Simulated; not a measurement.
# TiO2 (I4_1/amd): relaxation for a chemical potential

Wanted: TiO2 (I4_1/amd) at rest, in the settings of the defect cells.

Method: plane-wave PAW DFT, r2SCAN; relaxation of a reference phase for chemical potentials; PAW set soft_1.

**Measured values to reproduce.**

For TiO2, anatase (single crystal, quoted from earlier work), “Preparation of hydrogen, fluorine and chlorine doped and co-doped titanium dioxide photocatalysts: a theoretical and experimental approach” (2021, pmc:7952686) quotes earlier work: lattice constant a (a = b, tetragonal cell) 3.782 Å [literature value quoted in the paper's theory part]; lattice constant c (c, tetragonal cell) 9.502 Å [literature value quoted in the paper's theory part].

## (1) The starting structure

Symmetry: I4_1/amd, No. 141, tetragonal system. The conventional cell has a = 3.783 Å, b = 3.783 Å, c = 9.615 Å, α = 90.00°, β = 90.00°, γ = 90.00°. Nearest to Ti lie 6 O at 1.94 to 1.99 Å. O has 3 Ti at 1.94 to 1.99 Å nearest. Farther neighbours and most contacts between anions are not listed.

## (2) Reference phase

Cell and atoms are relaxed together, until forces and stress fall under their thresholds.

Contents of r2scan/input.yaml:

```yaml
crystal:
  lattice:
    - [-1.8912698, 1.8912698, 4.8075108]
    - [1.8912698, -1.8912698, 4.8075108]
    - [1.8912698, 1.8912698, -4.8075108]
  atoms:
    - { symbol: Ti, position: [0.0, 0.0, 0.0] }
    - { symbol: Ti, position: [0.75, 0.25, 0.5] }
    - { symbol: O, position: [0.95715212, 0.45715212, 0.5] }
    - { symbol: O, position: [0.20715212, 0.20715212, 0.0] }
    - { symbol: O, position: [0.54284788, 0.04284788, 0.5] }
    - { symbol: O, position: [0.79284788, 0.79284788, 0.0] }
basis:
  ecutwfc: 500
  xc_grid: 2
hamiltonian:
  xc: r2scan
  pseudopotentials: { kind: paw, paw: { folder: soft_1 } }
kpoints:
  mp_grid: { grid: [10, 10, 10] }
scf:
  occupations: { method: fermi_dirac, width: 0.01 }
  max_iter: 150
output:
  forces: true
  stress: true
relax:
  f_tol: 0.01
  max_steps: 60
  cell: {}
checkpoint:
  write: "../r2scan.run"
  compress: false
  write_wavefunctions: false
  write_every: 100000
```

The run is started by

```sh
> dft run input.yaml --threads 4 --pin off --max-ram 6594MiB --backend cpu --events-out ev --progress --plain --runs-dir out
```

Numbers of over 12 decimals in the logs are rounded to 6 here.

Log:

```text
[... repeated set-up lines and file paths are left out, and long positions are rounded to six places ...]
basis.fft_grid_basis auto: the FFT boxes are laid along the combinations [[1, 0, 1], [0, 1, 1], [0, 0, 1]] of the cell's own vectors, 3.783, 3.783 and 5.501 Å long. The dense box has 30×30×45 points. [...]
Engine: dft, aarch64-unknown-linux-gnu
Pseudopotentials: kind: paw
Pseudopotential: Ti, paw, valence charge 12, recommended cutoff 500 eV (meta_gga), soft_1/Ti.paw
Pseudopotential: O, paw, valence charge 6, recommended cutoff 500 eV (meta_gga), soft_1/O.paw
Functional definition: r2SCAN
  parameter k0 = 0.174
  parameter k1 = 0.065
  parameter a1 = 4.9479
  exchange = r2scan_x(k0 = k0, k1 = k1, a1 = a1)
  correlation = r2scan_c
Crystal: 6 atoms, lattice volume = 68.784 Å³
Basis set: ecut = 500 eV, 1701 PW (Γ), FFT grids on a1+a3, a2+a3, a3, exchange–correlation on 60×60×90 points (8 copies of the dense FFT grid, shifted against one another)
Bands: 30, of which v1, the nominal top of the filled ones, is band 24 counted from 1 (23 counted from 0)
Symmetry: 16 space group operations
Space group: I41/amd (ITA 141), of the structure as read, at distance tolerance 4.1e-5 Å
k-points: 102 of 1000
Non-local potential: Ti, projectors of the file, l = 0: 3, l = 1: 2, l = 2: 3, l = 3: 1
Non-local potential: O, projectors of the file, l = 0: 2, l = 1: 2, l = 2: 1
PAW form: soft (Blöchl's): semilocal exchange-correlation on the pseudo side does not see the compensation charge
PAW frozen core: Ti, regenerated for the run's functional (the file was generated under x = pbe(κ = 0.804, μ = 0.219515), c = pbe(β = 0.066725))
PAW frozen core: O, regenerated for the run's functional (the file was generated under x = pbe(κ = 0.804, μ = 0.219515), c = pbe(β = 0.066725))
PAW one-centre angular grid: Ti, 590 points (default); XC on 160 Gauss nodes
PAW one-centre angular grid: O, 302 points (default); XC on 160 Gauss nodes
Initial density: superposition of atomic densities (chi_scale 0.1, normalization cell, long waves kept (reshape's long-wave potential 0.00 eV rms))
Initial wavefunctions: pseudopotential atomic-orbital guess
Functional: x = r2scan, c = r2scan; τ floored in thin density (d = 2e-4 eV/Å³)
SCF iter   1: F=—  HF=-7292.790641 eV  |F-HF|=—  |Δ(HF+E_count)|=         —  Δρ=7.71e-2  dr2=4.34e0  dr2_τ=7.06e-1  ethr=3.10e-3  ⟨swp⟩=5.8  Hψ=11214  notcnv=0
preconditioner: auto → none  [insulator: Δε(μ)=3.128 eV  Ē_g=10.841 eV  σ=0.010 eV  W_gap=1.00  n_scr=14 (ndim 8)  ℏωp=25.3 eV  f_vac=0.000  D(μ)=0.00/eV (n_scr^D=0)  ε∞_Penn≈6.5]
SCF iter   2: F=—  HF=-7293.207413 eV  |F-HF|=—  |Δ(HF+E_count)|=   4.17e-1  Δρ=8.64e-2  dr2=4.32e0  dr2_τ=5.24e-1  ethr=3.10e-3  ⟨swp⟩=3.4  Hψ=6999  notcnv=0  defer=173
SCF iter   3: F=—  HF=-7292.636951 eV  |F-HF|=—  |Δ(HF+E_count)|=   5.70e-1  Δρ=2.97e-2  dr2=6.10e-1  dr2_τ=3.23e-2  ethr=3.10e-3  ⟨swp⟩=3.1  Hψ=5353  notcnv=0  defer=173
SCF iter   4: F=—  HF=-7292.644511 eV  |F-HF|=—  |Δ(HF+E_count)|=   7.56e-3  Δρ=1.02e-2  dr2=6.24e-2  dr2_τ=2.12e-3  ethr=1.27e-3  ⟨swp⟩=2.0  Hψ=4182  notcnv=0  defer=102
automatic band count: iteration 4 solves 29 bands in place of 30: the levels show a gap, and the empty bands left out lie too high to hold charge; the band table lists the bands solved (type scf.n_extra_bands for more)
SCF iter   5: F=—  HF=-7292.657301 eV  |F-HF|=—  |Δ(HF+E_count)|=   1.28e-2  Δρ=1.72e-3  dr2=6.76e-4  dr2_τ=1.90e-4  ethr=1.30e-4  ⟨swp⟩=2.0  Hψ=4896  notcnv=0
automatic band count: iteration 5 solves 28 bands in place of 29: the levels show a gap, and the empty bands left out lie too high to hold charge; the band table lists the bands solved (type scf.n_extra_bands for more)
SCF iter   6: F=—  HF=-7292.658079 eV  |F-HF|=—  |Δ(HF+E_count)|=   7.78e-4  Δρ=3.40e-4  dr2=6.90e-5  dr2_τ=7.20e-6  ethr=1.41e-6  ⟨swp⟩=2.0  Hψ=5717  notcnv=0
SCF iter   7: F=—  HF=-7292.658069 eV  |F-HF|=—  |Δ(HF+E_count)|=   1.00e-5  Δρ=9.45e-5  dr2=4.85e-6  dr2_τ=2.67e-7  ethr=1.44e-7  ⟨swp⟩=2.0  Hψ=3791  notcnv=0
SCF iter   8: F=-7292.658068 eV  HF=-7292.658068 eV  |F-HF|=3.54e-9  |Δ(HF+E_count)|=   8.25e-7  Δρ=7.42e-6  dr2=1.69e-8  dr2_τ=2.79e-9  ethr=2.08e-10  ⟨swp⟩=3.5  Hψ=12470  notcnv=0
SCF 1 converged in 8 iterations: F = -7292.658068 eV  dr2 = 1.69e-8
  greatest PAW one-centre occupation: 1.000 electrons in one spin orbital (limit 2), on the Ti atom at site 1 (counted from 0), in its partial waves of l = 0
relax step   1: F+E_penalty+E_count = -7292.65806803 eV  Δ(F+E_penalty+E_count) = +0.000e0 eV  max|allowed force component| = 4.050e-2 eV/Å  Δτ_max = 0.0000 Å  P = -1.137 GPa  Ω = 68.784 Å³  (8 SCF iters, dr2 threshold 1.00e-7 eV, accepted)
[... the SCF cycles and remarks between the steps are left out from here to the last step ...]
relax step   2: F+E_penalty+E_count = -7292.65942802 eV  Δ(F+E_penalty+E_count) = -1.360e-3 eV  max|allowed force component| = 1.493e-2 eV/Å  Δτ_max = 0.0000 Å  P = -0.326 GPa  Ω = 68.536 Å³  energy of the carried Pulay correction = +1.951e-4 eV  (5 SCF iters, dr2 threshold 6.00e-7 eV, accepted)
relax step   3: F+E_penalty+E_count = -7292.65962450 eV  Δ(F+E_penalty+E_count) = -1.965e-4 eV  max|allowed force component| = 1.590e-3 eV/Å  Δτ_max = 0.0001 Å  P = +0.009 GPa  Ω = 68.434 Å³  energy of the carried Pulay correction = +2.750e-4 eV  (5 SCF iters, dr2 threshold 5.24e-7 eV, accepted)
Initial wavefunctions: pseudopotential atomic-orbital guess (no wavefunctions were taken with the density)
iter 1 solved again at ethr=6.02e-8 eV; its pass at ethr=3.10e-3 eV (dr2=2.89e-5 eV) is discarded
SCF iter   1: F=—  HF=-7292.659338 eV  |F-HF|=—  |Δ(HF+E_count)|=         —  Δρ=2.02e-5  dr2=5.62e-8  dr2_τ=1.08e-7  ethr=6.02e-8  ⟨swp⟩=3.9  Hψ=20272  notcnv=0
SCF iter   2: F=—  HF=-7292.659339 eV  |F-HF|=—  |Δ(HF+E_count)|=   1.00e-6  Δρ=1.21e-5  dr2=4.29e-8  dr2_τ=1.27e-8  ethr=1.17e-10  ⟨swp⟩=2.1  Hψ=4792  notcnv=0
SCF iter   3: F=—  HF=-7292.659339 eV  |F-HF|=—  |Δ(HF+E_count)|=   3.21e-9  Δρ=7.67e-6  dr2=1.31e-8  dr2_τ=4.85e-9  ethr=8.93e-11  ⟨swp⟩=2.1  Hψ=4530  notcnv=0
SCF iter   4: F=—  HF=-7292.659339 eV  |F-HF|=—  |Δ(HF+E_count)|=   5.21e-9  Δρ=3.40e-6  dr2=2.30e-9  dr2_τ=7.60e-10  ethr=2.72e-11  ⟨swp⟩=2.0  Hψ=3577  notcnv=0
SCF iter   5: F=—  HF=-7292.659339 eV  |F-HF|=—  |Δ(HF+E_count)|=   1.36e-9  Δρ=7.58e-7  dr2=9.63e-11  dr2_τ=4.10e-11  ethr=4.79e-12  ⟨swp⟩=2.1  Hψ=4291  notcnv=0
SCF iter   6: F=-7292.659339 eV  HF=-7292.659339 eV  |F-HF|=3.64e-12  |Δ(HF+E_count)|=  9.09e-11  Δρ=9.95e-8  dr2=1.45e-12  dr2_τ=8.23e-13  ethr=1.00e-12  ⟨swp⟩=4.0  Hψ=9600  notcnv=0
SCF 4 converged in 6 iterations: F = -7292.659339 eV  dr2 = 1.45e-12
relax step   4: F+E_penalty+E_count = -7292.65933932 eV  Δ(F+E_penalty+E_count) = +2.852e-4 eV  max|allowed force component| = 1.553e-3 eV/Å  Δτ_max = 0.0000 Å  P = +0.011 GPa  Ω = 68.434 Å³  stress off target by 4.23e-2 GPa  SCF on the basis re-selected at this cell (its energy is not comparable with the rows above)  (6 SCF iters)
basis re-selected at this cell: Δ(F+E_penalty+E_count) = +2.852e-4 eV, ΔP = +0.002 GPa vs the last step (what re-selecting the basis moved, of the pressure what is left beyond the Pulay correction that the steps carried, after the strain that the cell walked [...]
SCF converged after 6 iterations
Free energy (F): -7292.659339 eV
Harris-Foulkes:  -7292.659339 eV  (|F-HF|=3.64e-12)
Internal energy: -7292.659339 eV  (E = F + TS)
E sigma→0 (E₀):  -7292.659339 eV
Fermi energy:    8.101307 eV
--- Per-component energies (eV) ---
  E_band       = -511.525923
  E_kinetic    = 1237.215638
  E_local      = -3680.625360  (includes V_loc(G=0)·N_el)
  E_nonlocal   = 317.880032
  E_hartree    = 1415.361196
  E_xc         = -511.569961
  E_vxc        = -735.440854  (∫ρ·V_xc dr)
  E_paw        = -2754.286099  (= ΣΔE_a)
  E_vpaw       = -528.600467  (= ΣTr[D̂ρ^β])
  E_aug_tail   = 0.001071  (compensation charges beyond the density's cutoff)
  E_vtau       = 47.321659  (kinetic-family band-sum trace: ∫τ·v_τ [+ j·A + Jᵃ·Aᵃ] dr)
  E_ewald      = -3316.001179
  E_core_change = -0.634677  (= ΣΔE_core)
  E_smearing   = -0.000000  (= −TS)
  E_closure    = 0.000000  (closes the sum)
  Σ components = -7292.659339   (vs F -7292.659339, Δ=0.00e0)
--- Forces (eV/Å), atoms counted from 1 ---
  atom   1  Ti    -0.00000000    -0.00000000     0.00000000
  atom   2  Ti     0.00000000     0.00000000     0.00000000
  atom   3  O      0.00000000     0.00000000    -0.00155300
  atom   4  O      0.00000000     0.00000000    -0.00155300
  atom   5  O      0.00000000     0.00000000     0.00155300
  atom   6  O      0.00000000     0.00000000     0.00155300
  max |Σ_I F_I| component: 3.25e-18 eV/Å
--- Stress (GPa, compression-positive) ---
        0.038249      -0.000000      -0.000000
       -0.000000       0.038249      -0.000000
        0.000000      -0.000000      -0.042288
  P = ⅓ Tr σ = 0.0114 GPa (0.114 kbar)
--- Relaxed structure (3 steps of the walk, 3 accepted, 1 SCFs on fresh bases) ---
  F+E_penalty+E_count = -7292.65933932 eV   max|allowed force component| = 1.553e-3 eV/Å   (the final SCF, on the basis selected at the relaxed cell)
  cell:  # Å, volume = 68.4344 Å³
    - [-1.888613, 1.888613, 4.796549]
    - [1.888613, -1.888613, 4.796549]
    - [1.888613, 1.888613, -4.796549]
  atoms:
    - { symbol: Ti, position: [0, 0, 0] }
    - { symbol: Ti, position: [0.750000, 0.250000, 0.500000] }
    - { symbol: O, position: [0.957160, 0.457160, 0.500000] }
    - { symbol: O, position: [0.207160, 0.207160, 0] }
    - { symbol: O, position: [0.542840, 0.042840, 0.500000] }
    - { symbol: O, position: [0.792840, 0.792840, 0] }
```

The job ended after 23 s (4 threads of Arm Neoverse V1, shared host; peak memory 0.56 GiB).

Relaxation path:

| step | energy less that of the first step (eV) | largest force component (eV/Å) | pressure (GPa) | volume (Å³) |
| --- | --- | --- | --- | --- |
| 1 | 0.0000 | 0.0405 | -1.14 | 68.78 |
| 2 | -0.0014 | 0.0149 | -0.33 | 68.54 |
| 3 | -0.0016 | 0.0016 | 0.01 | 68.43 |
| 4* | -0.0013 | 0.0016 | 0.01 | 68.43 |

Relaxation steps marked * repeat the geometry before them on a plane-wave basis chosen anew for their cell, so energy and pressure can jump there.

The run keeps the 16 symmetry operations that it works with, so distortions that break them were not tested.

| conventional cell, symmetrised | before | after | change |
| --- | --- | --- | --- |
| a (Å) | 3.783 | 3.777 | -0.1 % |
| b (Å) | 3.783 | 3.777 | -0.1 % |
| c (Å) | 9.615 | 9.593 | -0.2 % |
| volume (Å³/atom) | 11.46 | 11.41 | -0.5 % |

Final coordinates:

```
Ti O
1.0
    -1.88861    1.88861    4.79655
     1.88861   -1.88861    4.79655
     1.88861    1.88861   -4.79655
Ti O
2 4
Direct
  0.00000 0.00000 0.00000
  0.75000 0.25000 0.50000
  0.95716 0.45716 0.50000
  0.20716 0.20716 0.00000
  0.54284 0.04284 0.50000
  0.79284 0.79284 0.00000
```

Numbers from this step:

| Item | Value |
| --- | --- |
| energy per atom on the program's zero | -1215.4432 eV |

The relaxation ends with a largest force component of 0.0016 eV/Å and a pressure of 0.01 GPa.

## (3) What came out

* formation energy from Ti (hcp) and O (O2 molecule): -3.326 eV/atom
* volume per atom, start and end: 11.46 and 11.41 Å³
* cell vectors at the end, lengths: 5.490, 5.490, 5.490 Å

The cell shrank by 0.5 % in volume. The energy per atom is on the program's own zero and has a meaning only in differences between runs alike.

Comparison with the measured values:

| quantity | measured | r2SCAN |
| --- | --- | --- |
| lattice constant a (Å) | 3.782 | 3.777 (-0.1 %) |
| lattice constant c (Å) | 9.502 | 9.593 (+1.0 %) |

Measured values from pmc:7952686 (2021).

Verdict: The lattice constant a is off by -0.1 %: good agreement. The lattice constant c is off by +1.0 %: fair agreement. The grades are ours: good and fair within 0.7 and 1.5 % for the lattice constant a and 0.8 and 2 % for the lattice constant c. Zero-point motion and thermal expansion are not in the computed lattice constants.

[Logs are printed without paths, hosts, clocks, repeated set-up lines and the standing remarks that a program may print on its own settings, such as how far it seeks lower states.]

[Elemental Th, Pa, Ac and Ra were run at their measured lattice, without relaxation.]

[Hosts, paths, dates, database ids (printed as entryN), source tags and the programs' standing remarks are cut or masked in the printed files.]
